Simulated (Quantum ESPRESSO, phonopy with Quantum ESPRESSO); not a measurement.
# Be2C (Fm-3m): phonons against volume, part 6 of 9

Aim: how the vibrations of Be2C shift with volume, and the expansion that follows.

Measurements to reproduce:
- heat capacity C_P per formula unit 43.3 J/mol/K near room temperature (given in “High-Throughput Prediction of Finite-Temperature Properties using the Quasi-Harmonic Approximation”, 2016, arXiv:1603.06924)

Quantum ESPRESSO 7.5; DFT PBE, scalar-relativistic, plane waves, GBRV ultrasoft pseudopotentials.

So far. Step 5 (Born charges and dielectric tensor): The Born charges sum to zero within 0.019 e; the rest is removed before use. Acoustic frequencies in this log differ from zero by the error of the sum rule, which ph.x does not impose. Step 6 (Forces on a displaced cell): At this level the gap is 1.17 eV on the k-mesh of the self-consistent run, which can miss the band edges.

The database entry behind the starting cell differs from later determinations by our own check (0.1 to 0.3 % short, probably kX units), so it need not match the best structure at ambient conditions.

### Step 8. Lattice dynamics at this volume, V/V0 1

This step: DFT PBE, scalar-relativistic, plane waves, GBRV ultrasoft pseudopotentials (phonopy with Quantum ESPRESSO 4.10.0 / 7.5).

Run time: 95 s. Hardware: 8 threads of Arm Neoverse V1, shared host; 12 min of CPU time.

This step gave:

```
point group                              : m-3m
highest frequency                        : 955 cm⁻¹
Debye temperature from the second moment : 1176 K
lowest frequency on the path             : 0.1 cm⁻¹
zero-point energy                        : 0.3415 eV/cell
```

Phonopy, LO-TO term from ph.x's tensors. The phonon branches at the labelled points (cm⁻¹):

```
    point  branch 1  branch 2  branch 3  branch 4  branch 5  branch 6  branch 7  branch 8  branch 9
        Γ         0         0         0       636       636       696       696       696       930
  halfway       298       298       552       575       595       595       724       724       938
        X       397       397       414       605       605       725       725       772       955
  halfway       399       407       438       596       626       723       728       760       939
        U       398       436       495       570       672       718       727       734       897
jump to K       398       436       495       570       672       718       727       734       897
  halfway       315       371       534       582       597       674       696       718       886
        Γ         0         0         0       636       636       696       696       696       930
  halfway       293       293       456       625       625       676       676       694       899
        L       418       418       601       601       622       664       664       791       795
  halfway       427       459       505       581       646       670       738       778       827
        W       370       443       574       574       621       698       698       827       857
  halfway       380       433       459       614       616       699       748       758       924
        X       397       397       414       605       605       725       725       772       955
```

The phonon branches as a text plot (rows in cm⁻¹):

```
    935 |****************          ********                  ****
    895 |                **     ***        ****             *
    856 |                  *****               *       *****
    816 |                                       * **********
    776 |          *****    **                   ******     *****
    736 |    ***************  ***               *    ***    *****
    696 |****     *        *********************    *   *******
    657 |  **   **       ** **  ******      ************
    617 |*****     ******     ***  ***************      *********
    577 |     *****    **** *******            *  **********
    537 |     ****         *  ***            **     *  **  *
    497 |                ** **                       **     *
    458 |         *    **  *  **            *       **********
    418 |    *     ********      **             ********     ****
    378 |         *****    ******              *        *********
    338 |       **                         * **
    299 |  ** **                *****       *
    259 |                        **      **
    219 |    *                     **      *
    179 |  **                      **
    139 | *                          *  ***
    100 | *                          *  *
     60 |
     20 |*                            **
         Γ           X  U|K            Γ         L        W     X
```

Harmonic. Thermo, by row:

```
T (K)  F_vib (meV/atom)  S (J/mol-atom/K)  C_V (J/mol-atom/K)
    0             113.8                 0                   0
   50             113.8              0.02               0.072
  100             113.8             0.272               1.027
  150             113.4             1.131               3.611
  200             112.5             2.626               6.977
  250             110.6             4.537               10.21
  300             107.7             6.649               12.94
  350             103.7             8.814               15.12
  400             98.61             10.95               16.84
  450              92.4             13.01               18.18
  500             85.14             14.99               19.24
  550             76.88             16.86               20.08
  600             67.68             18.64               20.76
  650             57.58             20.32               21.31
  700             46.64             21.92               21.76
  750             34.88             23.43               22.14
  800             22.37             24.87               22.45
  850              9.12             26.24               22.71
  900             -4.82             27.54               22.94
  950            -19.42             28.79               23.14
 1000            -34.65             29.98                23.3
```

The modes has structure finer than the step of the table below, so its rows give means over 50 cm⁻¹, whole bins alone (the curve runs from -10 to 993 cm⁻¹). Peaks (cm⁻¹: height): Be 387.5: 0.0175, 444.3: 0.0142, 589.5: 0.0157, 703.1: 0.0225, 854.5: 0.00728; C 595.8: 0.0160, 684.1: 0.0141, 917.6: 0.00298.

Phonopy on the run's constants, 21x21x21 mesh, Gaussian sigma 7.2 cm⁻¹. The modes by wavenumber; means over each step; values in 1/cm⁻¹/cell:

```
wavenumber (cm⁻¹)       Be        C
               50   3.5e-5   2.4e-5
              100   1.3e-4   8.8e-5
              150   2.9e-4   1.9e-4
              200   5.8e-4   3.6e-4
              250  0.00107   6.2e-4
              300  0.00189   9.5e-4
              350  0.00474  0.00155
              400   0.0139  0.00249
              450   0.0120  0.00253
              500  0.00772  0.00190
              550  0.00798  0.00332
              600   0.0125   0.0121
              650  0.00928  0.00957
              700   0.0193   0.0128
              750   0.0109  0.00572
              800  0.00384   7.0e-4
              850  0.00615  0.00178
              900  0.00569  0.00267
              950  0.00199   6.6e-4
```

No LO-TO term. Modes at Γ, with each element's share of the kinetic energy:

```
mode  frequency (cm⁻¹)  symmetry  Be %  C %
   1               0.0       T1u    60   40
   2               0.0       T1u    60   40
   3               0.0       T1u    60   40
   4             636.3       T1u    40   60
   5             636.3       T1u    40   60
   6             636.3       T1u    40   60
   7             696.1       T2g   100    0
   8             696.1       T2g   100    0
   9             696.1       T2g   100    0
```

Displacements in mode 4 (636.3 cm⁻¹), the largest set to 1:
```
Be1 -0.02  0.11 -0.67
Be2 -0.02  0.11 -0.67
C3   0.03 -0.17  1.00
```

Displacements in mode 9 (696.1 cm⁻¹), the largest set to 1:
```
Be1  0.21 -0.91 -1.00
Be2 -0.21  0.91  1.00
C3   0.00  0.00  0.00
```

No mode is imaginary beyond numerical noise along the path.

The time given is that of the 2 pw.x runs on displaced cells behind this step.

### Step 9. Ground state at this cell, V/V0 1.015

A tight ground state at this cell gives the energy of this member; its pressure is the stress at this cutoff, which can carry an offset from the finite basis.

This step: DFT PBE, scalar-relativistic, plane waves, GBRV ultrasoft pseudopotentials (Quantum ESPRESSO 7.5).

System of this step: Be2C. Symmetry: Fm-3m, No. 225, cubic system. Conventional cell: a = 4.353 Å, b = 4.353 Å, c = 4.353 Å, α = 90.00°, β = 90.00°, γ = 90.00°. Nearest to Be lie 4 C at 1.88 Å. C has 8 Be at 1.88 Å nearest. Farther neighbours are not listed.

Input file scf.in:

```
&CONTROL
  calculation = 'scf'
  prefix      = 'x'
  outdir      = './tmp'
  pseudo_dir  = './pseudo'
  tprnfor     = .true.
  tstress     = .true.
/
&SYSTEM
  ibrav       = 0
  nat         = 3
  ntyp        = 2
  ecutwfc     = 45.0
  ecutrho     = 270.0
  occupations = 'fixed'
  nbnd        = 8
/
&ELECTRONS
  conv_thr         = 1.0d-12
  mixing_beta      = 0.7
  electron_maxstep = 100
/
ATOMIC_SPECIES
 Be      9.0122  Be.upf
 C      12.0110  C.upf
CELL_PARAMETERS angstrom
     0.000000000    2.176386866    2.176386866
     2.176386866    0.000000000    2.176386866
     2.176386866    2.176386866    0.000000000
ATOMIC_POSITIONS crystal
 Be     0.250000000   0.250000000   0.250000000
 Be     0.750000000   0.750000000   0.750000000
 C      0.000000000   0.000000000   0.000000000
K_POINTS automatic
 12 12 12 0 0 0
```

Command:

```sh
OMP_NUM_THREADS=1 mpirun -n 8 pw.x -nk 8 -in scf.in > scf.out
```

What it wrote:

```text
[banner, memory and clock lines left out]
Program PWSCF v.7.5

     Message from routine setup:
     using ibrav=0 with symmetry is DISCOURAGED, use correct ibrav instead

     G-vector sticks info

     bravais-lattice index     =            0
     lattice parameter (alat)  =       5.8163  a.u.
     unit-cell volume          =     139.1345 (a.u.)^3
     number of atoms/cell      =            3
     number of atomic types    =            2
     number of electrons       =        12.00
[...]
atom    3 type  2   force =     0.00000000    0.00000000    0.00000000

     Total force =     0.000000     Total SCF correction =     0.000000

     Computing stress (Cartesian axis) and pressure

          total   stress  (Ry/bohr**3)                   (kbar)     P=      -29.30
  -0.00019915   0.00000000   0.00000000          -29.30        0.00        0.00
   0.00000000  -0.00019915   0.00000000            0.00      -29.30        0.00
   0.00000000  -0.00000000  -0.00019915            0.00       -0.00      -29.30

     XML data file, charge density, pseudopotentials, collected wavefunctions
[key lines of the parts left out:]
!    total energy              =     -68.03470134 Ry
convergence has been achieved in  14 iterations
```

Elapsed: 2.3 s, on 8 MPI ranks.

At this level the gap is 1.17 eV on the k-mesh of the self-consistent run, which can miss the band edges.

### Step 10. Zone-centre response

In a polar crystal the Born charges and ε∞ give the long-range dipole term that a finite supercell misses. They are those of this k-mesh and were not tested on a denser one; where the gap is small they converge slowly, and the LO modes with them.

Input file ph.in:

```
phonons
&INPUTPH
  prefix = 'x'
  outdir = './tmp'
  fildyn = 'x.dyn'
  tr2_ph = 1.0d-18
  epsil  = .true.
/
0.000000000 0.000000000 0.000000000
```

scf.in is that of step 9.

Command:

```sh
OMP_NUM_THREADS=1 mpirun -n 8 ph.x -nk 8 -in ph.in > ph.out
```

What it wrote:

```text
[banner, memory and clock lines left out]
Program PHONON v.7.5

     ./tmp/x.save/

     IMPORTANT: XC functional enforced from input :
     Exchange-correlation= PBE
                           (   1   4   3   4   0   0   0)
     Any further DFT definition will be discarded
     Please, verify this is what you really want

     G-vector sticks info

     Reading collected, re-writing distributed wavefunctions in ./tmp/

     Number and degeneracy of irreps per q-point
       N         xq(1)         xq(2)         xq(3)   N irreps
[...]
freq (    1) =      -1.243717 [THz] =     -41.485938 [cm-1]
     freq (    2) =      -1.243717 [THz] =     -41.485938 [cm-1]
     freq (    3) =      -1.243717 [THz] =     -41.485938 [cm-1]
[...]
freq (    8) =      20.477055 [THz] =     683.041049 [cm-1]
     freq (    9) =      20.477055 [THz] =     683.041049 [cm-1]
 **************************************************************************

     Mode symmetry, O_h (m-3m)  point group:

     freq (   1-   3) =        -41.5  [cm-1]   --> T_1u G_15  G_4- I
     freq (   4-   6) =        618.6  [cm-1]   --> T_1u G_15  G_4- I
     freq (   7-   9) =        683.0  [cm-1]   --> T_2g G_25' G_5+ R
```

Wall time 32 s (8 MPI ranks).

ε∞:

```
7.01 0.00 0.00
0.00 7.01 0.00
0.00 0.00 7.01
```

The Born charges sum to zero within 0.019 e; the rest is removed before use. Acoustic frequencies in this log differ from zero by the error of the sum rule, which ph.x does not impose.

### Step 11. Forces on a displaced cell

One atom (for the harmonic constants) or a pair of atoms (for the cubic ones) is moved by a few hundredths of an ångström; the forces on all atoms give a column of force constants. The threshold is tight because the forces are small.

System of this step: Be2C. It takes space group Cm (No. 8, monoclinic). Conventional cell: a = 10.662 Å, b = 6.156 Å, c = 6.156 Å, α = 90.00°, β = 125.26°, γ = 90.00°. Nearest to Be lie 4 C at 1.87 to 1.90 Å. Be has 4 C at 1.88 Å nearest. Nearest to Be lie 4 C at 1.88 Å. Nearest to Be lie 4 C at 1.88 Å. Farther neighbours are not listed.

Input file disp-00001.in:

```
&CONTROL
  calculation = 'scf'
  prefix      = 'x'
  outdir      = './tmp'
  pseudo_dir  = './pseudo'
  tprnfor     = .true.
  disk_io     = 'none'
/
&SYSTEM
  ibrav       = 0
  nat         = 24
  ntyp        = 2
  ecutwfc     = 45.0
  ecutrho     = 270.0
  occupations = 'fixed'
  nbnd        = 50
/
&ELECTRONS
  conv_thr         = 1.0d-11
  mixing_beta      = 0.7
  electron_maxstep = 100
/
ATOMIC_SPECIES
 Be      9.0122  Be.upf
 C      12.0110  C.upf
CELL_PARAMETERS angstrom
     0.000000000    4.352773732    4.352773732
     4.352773732    0.000000000    4.352773732
     4.352773732    4.352773732    0.000000000
ATOMIC_POSITIONS crystal
 Be     0.128248994   0.125000000   0.125000000
 Be     0.625000000   0.125000000   0.125000000
 Be     0.125000000   0.625000000   0.125000000
 Be     0.625000000   0.625000000   0.125000000
 Be     0.125000000   0.125000000   0.625000000
 Be     0.625000000   0.125000000   0.625000000
 Be     0.125000000   0.625000000   0.625000000
 Be     0.625000000   0.625000000   0.625000000
 Be     0.375000000   0.375000000   0.375000000
 Be     0.875000000   0.375000000   0.375000000
 Be     0.375000000   0.875000000   0.375000000
 Be     0.875000000   0.875000000   0.375000000
 Be     0.375000000   0.375000000   0.875000000
 Be     0.875000000   0.375000000   0.875000000
 Be     0.375000000   0.875000000   0.875000000
 Be     0.875000000   0.875000000   0.875000000
 C      0.000000000   0.000000000   0.000000000
 C      0.500000000   0.000000000   0.000000000
 C      0.000000000   0.500000000   0.000000000
 C      0.500000000   0.500000000   0.000000000
 C      0.000000000   0.000000000   0.500000000
 C      0.500000000   0.000000000   0.500000000
 C      0.000000000   0.500000000   0.500000000
 C      0.500000000   0.500000000   0.500000000
K_POINTS automatic
 4 4 4 0 0 0
```

Command:

```sh
OMP_NUM_THREADS=1 mpirun -n 4 pw.x -nk 4 -in disp-00001.in > disp-00001.out
```

What it wrote:

```text
[banner, memory and clock lines left out]
Program PWSCF v.7.5

     Message from routine setup:
     using ibrav=0 with symmetry is DISCOURAGED, use correct ibrav instead

     G-vector sticks info

     bravais-lattice index     =            0
     lattice parameter (alat)  =      11.6327  a.u.
     unit-cell volume          =    1113.0761 (a.u.)^3
     number of atoms/cell      =           24
     number of atomic types    =            2
     number of electrons       =        96.00
[...]
atom    1 type  1   force =     0.00016847   -0.00682558   -0.00682558
     atom    2 type  1   force =    -0.00000124    0.00104148    0.00104148
     atom    3 type  1   force =     0.00054794   -0.00046251    0.00048911
[...]
atom   23 type  2   force =    -0.00001314   -0.00002448   -0.00002448
     atom   24 type  2   force =     0.00001465   -0.00002503   -0.00002503

     Total force =     0.011067     Total SCF correction =     0.000000
     Message from routine punch:
     Nothing written, as per user request (disk_io='none')
[key lines of the parts left out:]
!    total energy              =    -544.27712699 Ry
convergence has been achieved in  16 iterations
```

Elapsed: 98 s, on 4 MPI ranks.

### Step 12. Phonons, V/V0 1.015

This step: DFT PBE, scalar-relativistic, plane waves, GBRV ultrasoft pseudopotentials (phonopy with Quantum ESPRESSO 4.10.0 / 7.5).

Elapsed: 98 s, on 8 threads.

Phonopy, LO-TO term from ph.x's tensors. The phonon branches at the labelled points (cm⁻¹):

```
    point  branch 1  branch 2  branch 3  branch 4  branch 5  branch 6  branch 7  branch 8  branch 9
        Γ         0         0         0       619       619       684       684       684       915
  halfway       291       291       544       564       582       582       708       708       924
        X       386       386       404       597       597       708       708       760       943
  halfway       387       396       428       589       617       706       712       747       927
        U       387       424       486       563       661       700       714       721       885
jump to K       387       424       486       563       661       700       714       721       885
  halfway       308       368       525       571       585       656       680       707       872
        Γ         0         0         0       619       619       684       684       684       915
  halfway       290       290       447       611       611       660       660       683       885
        L       414       414       589       589       608       646       646       780       786
  halfway       416       450       498       573       630       654       723       767       815
        W       358       433       564       564       611       684       684       813       846
  halfway       368       422       448       604       610       680       736       742       912
        X       386       386       404       597       597       708       708       760       943
```

The phonon branches as a text plot (rows in cm⁻¹):

```
    924 |****************          ********                  ****
    884 |                **     ***        ****             *
    845 |                  *****               *       *****
    806 |                                       * ***** ****
    767 |            ***    **                   *******    *  **
    727 |     ******* ******  **                *    ***    *****
    688 |*****    *  ***************************    *   **** ****
    649 |  **   **       ** *********      **************   *
    609 |*****     ******     ** *******************   **********
    570 |    ******    **** *******            * ***********
    531 |     **           *  ***            **     *  **  *
    491 |       **        * **                       **     *
    452 |         *     ** *  **            *       ******** *
    413 |    *     ********      **             ********    *****
    373 |         ************  *              *        *********
    334 |       **            **           * **
    295 |  ** **                *****       *
    256 |                        **      **
    216 |    *                     **      *
    177 |  **                      **
    138 | *                          *  ***
     98 | *                          *  *
     59 |
     20 |*                            **
         Γ           X  U|K            Γ         L        W     X
```

No mode is imaginary beyond numerical noise along the path. The highest zone-centre mode (no LO–TO term) moved by -1.8 % for a volume change of +1.5 %.

The time given is that of the 2 pw.x runs on displaced cells behind this step.

### Step 13. Ground state at this cell, V/V0 0.985

A tight ground state at this cell gives the energy of this member; its pressure is the stress at this cutoff, which can carry an offset from the finite basis.

This step: DFT PBE, scalar-relativistic, plane waves, GBRV ultrasoft pseudopotentials (Quantum ESPRESSO 7.5).

System of this step: Be2C. The structure is cubic, space group Fm-3m (No. 225). The conventional cell has a = 4.309 Å, b = 4.309 Å, c = 4.309 Å, α = 90.00°, β = 90.00°, γ = 90.00°. Be has 4 C at 1.87 Å nearest. Nearest to C lie 8 Be at 1.87 Å. Farther neighbours are not listed.

Changes to scf.in since step 10:

```diff
@@ -26,5 +26,5 @@
 CELL_PARAMETERS angstrom
-     0.000000000    2.176386866    2.176386866
-     2.176386866    0.000000000    2.176386866
-     2.176386866    2.176386866    0.000000000
+     0.000000000    2.154729838    2.154729838
+     2.154729838    0.000000000    2.154729838
+     2.154729838    2.154729838    0.000000000
 ATOMIC_POSITIONS crystal
```

Command:

```sh
OMP_NUM_THREADS=1 mpirun -n 8 pw.x -nk 8 -in scf.in > scf.out
```

What it wrote:

```text
[banner, memory and clock lines left out]
Program PWSCF v.7.5

     Message from routine setup:
     using ibrav=0 with symmetry is DISCOURAGED, use correct ibrav instead

     G-vector sticks info

     bravais-lattice index     =            0
     lattice parameter (alat)  =       5.7585  a.u.
     unit-cell volume          =     135.0222 (a.u.)^3
     number of atoms/cell      =            3
     number of atomic types    =            2
     number of electrons       =        12.00
[...]
atom    3 type  2   force =     0.00000000    0.00000000    0.00000000

     Total force =     0.000000     Total SCF correction =     0.000000

     Computing stress (Cartesian axis) and pressure

          total   stress  (Ry/bohr**3)                   (kbar)     P=       31.37
   0.00021322   0.00000000  -0.00000000           31.37        0.00       -0.00
   0.00000000   0.00021322  -0.00000000            0.00       31.37       -0.00
  -0.00000000  -0.00000000   0.00021322           -0.00       -0.00       31.37

     XML data file, charge density, pseudopotentials, collected wavefunctions
[key lines of the parts left out:]
!    total energy              =     -68.03464478 Ry
convergence has been achieved in  13 iterations
```

The job ended after 2.3 s (8 MPI ranks; 18 s of CPU time).

The run ends at a pressure of 3.14 GPa.

(Continued in part 7 of 9.)

[Logs are printed without paths, hosts, clocks, repeated set-up lines and the standing remarks that a program may print on its own settings, such as how far it seeks lower states.]

[Hosts, paths, dates, database ids (printed as entryN), source tags and the programs' standing remarks are cut or masked in the printed files.]

[A step with changed settings may run another functional than the one named; its input shows which.]

[Of the runs on displaced cells, only some may be shown.]
